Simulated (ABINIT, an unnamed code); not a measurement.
**Quasiparticle gap of Cs2GeF6 (Fm-3m) in ABINIT**

Aim: the G0W0 gap of Cs2GeF6 (Fm-3m) on LDA, step by step.

Main program and level: ABINIT 10.8.3; LDA and many-body steps on it, plane waves.

The database entry behind the starting cell is an old determination (1927), so it need not match the best structure at ambient conditions.

**1. Set-up**

The structure is cubic, space group Fm-3m (No. 225). Conventional cell: a = 8.990 Å, b = 8.990 Å, c = 8.990 Å, α = 90.00°, β = 90.00°, γ = 90.00°. Cs has 12 F at 3.21 Å nearest. Nearest to Ge lie 6 F at 1.80 Å. Nearest to F lie 1 Ge at 1.80 Å and 4 Cs at 3.21 Å. Farther neighbours and most contacts between anions are not listed.

The cell and positions come from the Crystallography Open Database and are kept as given unless a step says otherwise. Spin-orbit coupling is left out unless a step names it.

**2. Ground state**

This step: ABINIT 10.8.3; DFT, LDA, plane waves, norm-conserving pseudopotentials.

The ground-state density comes first.

Input file run.abi:

```
acell 3*1.0 Angstrom
rprim 
  0.000000000000 4.495000000000 4.495000000000
  4.495000000000 0.000000000000 4.495000000000
  4.495000000000 4.495000000000 0.000000000000
ntypat 3
znucl 55 32 9
natom 9
typat 1 1 2 3 3 3 3 3 3
xred 
  0.250000000000 0.250000000000 0.250000000000
  0.750000000000 0.750000000000 0.750000000000
  0.000000000000 0.000000000000 0.000000000000
  0.800000000000 0.200000000000 0.200000000000
  0.200000000000 0.800000000000 0.200000000000
  0.200000000000 0.800000000000 0.800000000000
  0.800000000000 0.200000000000 0.800000000000
  0.200000000000 0.200000000000 0.800000000000
  0.800000000000 0.800000000000 0.200000000000
pp_dirpath "pseudos"
pseudos "Cs.upf, Ge.upf, F.upf"
ecut 56
ngkpt 4 4 4
nshiftk 1
shiftk 0 0 0
kptopt 1
chksymbreak 0
nband 49
occopt 1
tolvrs 1e-08
nstep 60
prtwf 0
indata_prefix "in"
outdata_prefix "out"
tmpdata_prefix "tmp"
```

On the command line:

```console
$ OMP_NUM_THREADS=1 mpirun -n 8 abinit run.abi > log
```

Numbers of over 12 decimals in the logs are rounded to 6 here.

Log:

```text
.Version 10.8.3 of ABINIT. v10.8.2 released Aug 2026.

 Symmetries : space group Fm -3 m (#225); Bravais cF (face-center cubic)
================================================================================
 Values of the parameters that define the memory need of the present run
     intxc =       0    ionmov =       0      iscf =       7    lmnmax =       8
     lnmax =       8     mgfft =      90  mpssoang =       4    mqgrid =    3305
     natom =       9  nloc_mem =       1    nspden =       1   nspinor =       1
    nsppol =       1      nsym =      48    n1xccc =    2501    ntypat =       3
    occopt =       1   xclevel =       1
-    mband =          49        mffmem =           1         mkmem =           1
       mpw =       24540          nfft =      729000          nkpt =           8
================================================================================
  Rough estimation (10% accuracy) of disk space for files :
================================================================================

--------------------------------------------------------------------------------
------------- Echo of variables that govern the present computation ------------
--------------------------------------------------------------------------------
 -outvars: echo values of preprocessed input variables --------
            acell      1.8897261259E+00  1.8897261259E+00  1.8897261259E+00 Bohr

      chksymbreak           0
             ecut      5.60000000E+01 Hartree
-          fftalg         312

              ixc       -1012
              kpt      0.00000000E+00  0.00000000E+00  0.00000000E+00
                       2.50000000E-01  0.00000000E+00  0.00000000E+00
                       5.00000000E-01  0.00000000E+00  0.00000000E+00
                       2.50000000E-01  2.50000000E-01  0.00000000E+00
                       5.00000000E-01  2.50000000E-01  0.00000000E+00
                      -2.50000000E-01  2.50000000E-01  0.00000000E+00
                       5.00000000E-01  5.00000000E-01  0.00000000E+00
                      -2.50000000E-01  5.00000000E-01  2.50000000E-01
         kptrlatt        4    0    0      0    4    0      0    0    4
          kptrlen      4.80511242E+01
P           mkmem           1
            natom           9
            nband          49
            ngfft          90      90      90
             nkpt           8
            nstep          60
             nsym          48
           ntypat           3
              occ      2.000000  2.000000  2.000000  2.000000  2.000000  2.000000
                       2.000000  2.000000  2.000000  2.000000  2.000000  2.000000
                       2.000000  2.000000  2.000000  2.000000  2.000000  2.000000
                       2.000000  2.000000  2.000000  2.000000  2.000000  2.000000
                       2.000000  2.000000  2.000000  2.000000  2.000000  2.000000
                       2.000000  2.000000  2.000000  2.000000  2.000000  2.000000
                       2.000000  2.000000  2.000000  2.000000  2.000000  0.000000
                       0.000000  0.000000  0.000000  0.000000  0.000000  0.000000
                       0.000000
            prtwf           0
            rprim      0.0000000000E+00  4.4950000000E+00  4.4950000000E+00
                       4.4950000000E+00  0.0000000000E+00  4.4950000000E+00
                       4.4950000000E+00  4.4950000000E+00  0.0000000000E+00
          spgroup         225

           tolvrs      1.00000000E-08

             xred      2.5000000000E-01  2.5000000000E-01  2.5000000000E-01
                       7.5000000000E-01  7.5000000000E-01  7.5000000000E-01
[...]
znucl       55.00000   32.00000    9.00000

================================================================================

 chkinp: Checking input parameters for consistency.

================================================================================
== DATASET  1 ==================================================================
-   mpi_nproc: 8, omp_nthreads: 1 (-1 if OMP is not activated)

--- !DatasetInfo
iteration_state: {dtset: 1, }
dimensions: {natom: 9, nkpt: 8, mband: 49, nsppol: 1, nspinor: 1, nspden: 1, mpw: 24540, }
cutoff_energies: {ecut:  56.0, pawecutdg:  -1.0, }
electrons: {nelect:   8.20000000E+01, charge:   0.00000000E+00, occopt:   1.00000000E+00, tsmear:   1.00000000E-02, }

 Real(R)+Recip(G) space primitive vectors, cartesian coordinates (Bohr,Bohr^-1):
 R(1)=  0.0000000  8.4943189  8.4943189  G(1)= -0.0588629  0.0588629  0.0588629
 R(2)=  8.4943189  0.0000000  8.4943189  G(2)=  0.0588629 -0.0588629  0.0588629
 R(3)=  8.4943189  8.4943189  0.0000000  G(3)=  0.0588629  0.0588629 -0.0588629
 Unit cell volume ucvol=  1.2257889E+03 bohr^3
 Angles (23,13,12)=  6.00000000E+01  6.00000000E+01  6.00000000E+01 degrees

 getcut: wavevector=  0.0000  0.0000  0.0000  ngfft=  90  90  90
         ecut(hartree)=     56.000   => boxcut(ratio)=   2.22430

 getcut : COMMENT -
  Note that boxcut > 2.2 ; recall that boxcut=Gcut(box)/Gcut(sphere) = 2
  is sufficient for exact treatment of convolution.
  Such a large boxcut is a waste : you could raise ecut
  e.g. ecut=   69.265165 Hartrees makes boxcut=2

--- Pseudopotential description ------------------------------------------------
[...]
sigma(3 3)=  6.67247100E-05  sigma(2 1)=  0.00000000E+00

--- !ResultsGS
iteration_state: {dtset: 1, }
comment   : Summary of ground state results
lattice_vectors:
- [  0.0000000,   8.4943189,   8.4943189, ]
- [  8.4943189,   0.0000000,   8.4943189, ]
- [  8.4943189,   8.4943189,   0.0000000, ]
lattice_lengths: [  12.01278,   12.01278,   12.01278, ]
lattice_angles: [ 60.000,  60.000,  60.000, ] # degrees, (23, 13, 12)
lattice_volume:   1.2257889E+03
convergence: {deltae: -9.470E-11, res2:  4.118E-09, residm:  3.638E-04, diffor: null, }
etotal    :  -4.74205597E+02
entropy   :   0.00000000E+00
fermie    :  -5.47636067E-02
cartesian_stress_tensor: # hartree/bohr^3
- [  6.67247100E-05,   0.00000000E+00,   0.00000000E+00, ]
- [  0.00000000E+00,   6.67247100E-05,   0.00000000E+00, ]
- [  0.00000000E+00,   0.00000000E+00,   6.67247100E-05, ]
pressure_GPa:  -1.9631E+00
xred      :
- [  2.5000E-01,   2.5000E-01,   2.5000E-01, Cs]
- [  7.5000E-01,   7.5000E-01,   7.5000E-01, Cs]
- [  0.0000E+00,   0.0000E+00,   0.0000E+00, Ge]
- [  8.0000E-01,   2.0000E-01,   2.0000E-01,  F]
- [  2.0000E-01,   8.0000E-01,   2.0000E-01,  F]
- [  2.0000E-01,   8.0000E-01,   8.0000E-01,  F]
- [  8.0000E-01,   2.0000E-01,   8.0000E-01,  F]
- [  2.0000E-01,   2.0000E-01,   8.0000E-01,  F]
- [  8.0000E-01,   8.0000E-01,   2.0000E-01,  F]
cartesian_forces: # hartree/bohr
- [ -2.18385542E-20,   2.40933816E-20,   2.40933816E-20, ]
- [ -2.18385542E-20,   2.40933816E-20,   2.40933816E-20, ]
- [ -2.18385542E-20,   2.40933816E-20,   2.40933816E-20, ]
- [  1.25767770E-03,   2.61227263E-19,  -2.13040499E-19, ]
- [  2.15295327E-19,   1.25767770E-03,  -2.13040499E-19, ]
- [ -1.25767770E-03,  -2.13040499E-19,   2.61227263E-19, ]
- [ -4.21320007E-20,  -1.25767770E-03,   4.43868281E-20, ]
- [ -4.21320007E-20,   4.43868281E-20,   1.25767770E-03, ]
- [ -1.54510779E-21,   3.79993517E-21,  -1.25767770E-03, ]
force_length_stats: {min:   4.04710332E-20, max:   1.25767770E-03, mean:   8.38451802E-04, }

 Integrated electronic density in atomic spheres:
 ------------------------------------------------
 Atom  Sphere_radius  Integrated_density
[...]
================================================================================

 ----iterations are completed or convergence reached----

 Mean square residual over all n,k,spin=   15.716E-07; max=  36.384E-05
 reduced coordinates (array xred) for    9 atoms
[...]
0.200000000000      0.800000000000      0.200000000000
       0.200000000000      0.800000000000      0.800000000000
       0.800000000000      0.200000000000      0.800000000000
       0.200000000000      0.200000000000      0.800000000000
       0.800000000000      0.800000000000      0.200000000000
 rms dE/dt=  7.1221E-03; max dE/dt=  1.0683E-02; dE/dt below (all hartree)
    1      -0.000000000000      0.000000000000      0.000000000000
    2      -0.000000000000      0.000000000000      0.000000000000
    3       0.000000000000      0.000000000000      0.000000000000
    4      -0.000000000000     -0.010683115532     -0.010683115532
    5      -0.010683115532      0.000000000000     -0.010683115532
    6       0.000000000000      0.010683115532      0.010683115532
    7       0.010683115532      0.000000000000      0.010683115532
    8      -0.010683115532     -0.010683115532      0.000000000000
    9       0.010683115532      0.010683115532      0.000000000000

 cartesian coordinates (angstrom) at end:
    1      2.247500     2.247500     2.247500
[...]
cartesian forces (hartree/bohr) at end:
[...]
frms,max,avg= 5.9287496E-04 1.2576777E-03   0.000E+00  0.000E+00  0.000E+00 h/b

 cartesian forces (eV/Angstrom) at end:
[...]
5      0.000000     0.064672    -0.000000
    6     -0.064672    -0.000000     0.000000
    7     -0.000000    -0.064672     0.000000
    8     -0.000000     0.000000     0.064672
    9     -0.000000     0.000000    -0.064672
 frms,max,avg= 3.0486856E-02 6.4672388E-02   0.000E+00  0.000E+00  0.000E+00 e/A
 length scales=  1.889726125908  1.889726125908  1.889726125908 bohr
              =  1.000000000000  1.000000000000  1.000000000000 angstroms
 prteigrs : about to open file out_EIG
 Fermi (or HOMO) energy (hartree) =  -0.05476   Average Vxc (hartree)=  -0.33126
 Eigenvalues (hartree) for nkpt=   8  k points:
 kpt#   1, nband= 49, wtk=  0.01563, kpt=  0.0000  0.0000  0.0000 (reduced coord)
  -5.93050   -4.00638   -4.00638   -4.00638   -0.88262   -0.88262   -0.85589   -0.85589
  -0.85589   -0.81665   -0.77586   -0.77586   -0.77586   -0.73141   -0.73141   -0.67512
  -0.67400   -0.28017   -0.21321   -0.21321   -0.21321   -0.20323   -0.20323   -0.20323
  -0.16117   -0.16117   -0.16117   -0.09690   -0.09690   -0.09690   -0.09132   -0.09132
  -0.08017   -0.08017   -0.08017   -0.07227   -0.07227   -0.07227   -0.05476   -0.05476
  -0.05476    0.17721    0.26457    0.26457    0.28670    0.28670    0.28670    0.29958
   0.37333
 prteigrs : prtvol=0 or 1, do not print more k-points.

--- !EnergyTerms
iteration_state     : {dtset: 1, }
comment             : Components of total free energy in Hartree
kinetic             :  2.41586809532441E+02
hartree             :  2.63533952257066E+02
xc                  : -7.34359431333019E+01
Ewald energy        : -1.58026569792473E+02
psp_core            :  6.40106500237195E+00
local_psp           : -6.72580453539280E+02
non_local_psp       : -8.16844574402434E+01
total_energy        : -4.74205597113419E+02
total_energy_eV     : -1.29037916630593E+04
band_energy         : -6.27634112425968E+01

 Cartesian components of stress tensor (hartree/bohr^3)
  sigma(1 1)=  6.67247100E-05  sigma(3 2)=  0.00000000E+00
  sigma(2 2)=  6.67247100E-05  sigma(3 1)=  0.00000000E+00
  sigma(3 3)=  6.67247100E-05  sigma(2 1)=  0.00000000E+00

-Cartesian components of stress tensor (GPa)         [Pressure= -1.9631E+00 GPa]
- sigma(1 1)=  1.96310875E+00  sigma(3 2)=  0.00000000E+00
- sigma(2 2)=  1.96310875E+00  sigma(3 1)=  0.00000000E+00
- sigma(3 3)=  1.96310875E+00  sigma(2 1)=  0.00000000E+00

== END DATASET(S) ==============================================================
================================================================================

 -outvars: echo values of variables after computation  --------
           etotal     -4.7420559711E+02
            nband          49
             nkpt           8
          spgroup         225
 [... the other variables as echoed above ...]

 Calculation completed.
```

The job ended after 2.4 min (8 MPI ranks of Intel Xeon Platinum 8375C at 2.90GHz (Ice Lake), shared host; peak memory 2.1 GiB; 19 min of CPU time).

This step gave:

```yaml
total_energy: -12903.7917 eV
gap: 6.312 eV
k_of_the_valence_top: 0, 0, 0
k_of_the_conduction_bottom: 0, 0, 0
least_direct_gap: 6.312 eV
pressure: -1.963 GPa
```

The gap is direct, at Γ.

The cutoff was set for levels, not for stress, so the pressure can be off by some GPa.

(Part 1 of 3 ends here.)

[Paths, hosts, dates, memory and timing lines, banners, echoed tables and standing remarks are left out of the program output.]

[Logs are printed without paths, hosts, clocks, repeated set-up lines and the standing remarks that a program may print on its own settings, such as how far it seeks lower states.]

[Runs of the session that timed out or met a known fault of the program may be left out.]

[Hosts, paths, dates, database ids (printed as entryN), source tags and the programs' standing remarks are cut or masked in the printed files.]

[G0W0 gaps are taken among the corrected bands and points alone; a level outside them can change the order at an edge.]

[Where the unnamed code stands beside ABINIT at settings called matched, ABINIT's density can come from a denser mesh and the files from another edition; pairs whose starting gaps differed by over 0.03 eV were left out, so agreement reads better than it is.]
